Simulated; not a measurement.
Planning a GW calculation on SrHfO3 (P4mm).

```cif
data_structure
_symmetry_space_group_name_H-M 'P 1'
_symmetry_Int_Tables_number 1
_cell_length_a 4.1381
_cell_length_b 4.1381
_cell_length_c 4.1467
_cell_angle_alpha 90.000
_cell_angle_beta 90.000
_cell_angle_gamma 90.000
_cell_volume 71.01
loop_
_atom_site_label
_atom_site_type_symbol
_atom_site_fract_x
_atom_site_fract_y
_atom_site_fract_z
_atom_site_occupancy
Sr1 Sr 0.50000 0.50000 0.51482 1
Hf2 Hf 0.00000 0.00000 0.99282 1
O3 O 0.50000 0.00000 0.97522 1
O4 O 0.00000 0.50000 0.97522 1
O5 O 0.00000 0.00000 0.48593 1
```

The cell and positions are those that the Materials Project relaxed with its own functionals (PBE, PBE+U or r2SCAN), kept fixed. Spin-orbit coupling is left out unless a run names it.

Runs so far (start LDA, PAW set soft_1 files, 4×4×4 mesh). Times are wall times on 1 × NVIDIA H100 80GB HBM3 (shared by 6 runs) with 3 threads of AMD EPYC 7R13 (Zen 3), shared host, good to a factor of about two.

```csv
bands summed,cutoff (eV),gap on the mesh (eV),time
119,69,5.355,15 s
288,138,5.385,22 s
```

What should the next rung give, with 589 bands and screening to 230 eV, and where is the limit?

The error falls about as one over the bands when the cutoff rises with them. A line through the two highest rungs given predicts 5.395 eV; the run gave 5.481 eV, a miss of 0.086 eV, so the law fails here: the steps don't follow it yet. The two highest rungs put the limit near 5.573 eV, the pair below near 5.406 eV; neither can be trusted until a further rung is run.

Gaps are over the mesh's points; an edge off the mesh would be missed. Limits: not at the basis limit; no spin-orbit coupling; coarse k mesh.

[Paths, hosts, dates, memory and timing lines, banners, echoed tables and standing remarks are left out of the program output.]

[Logs are printed without paths, hosts, clocks, repeated set-up lines and the standing remarks that a program may print on its own settings, such as how far it seeks lower states.]

[Runs of the session that timed out or met a known fault of the program may be left out.]

[Cells called generated may have been cut or substituted from an entry of the Crystallography Open Database or the Materials Project.]

[Hosts, paths, dates, database ids (printed as entryN), source tags and the programs' standing remarks are cut or masked in the printed files.]
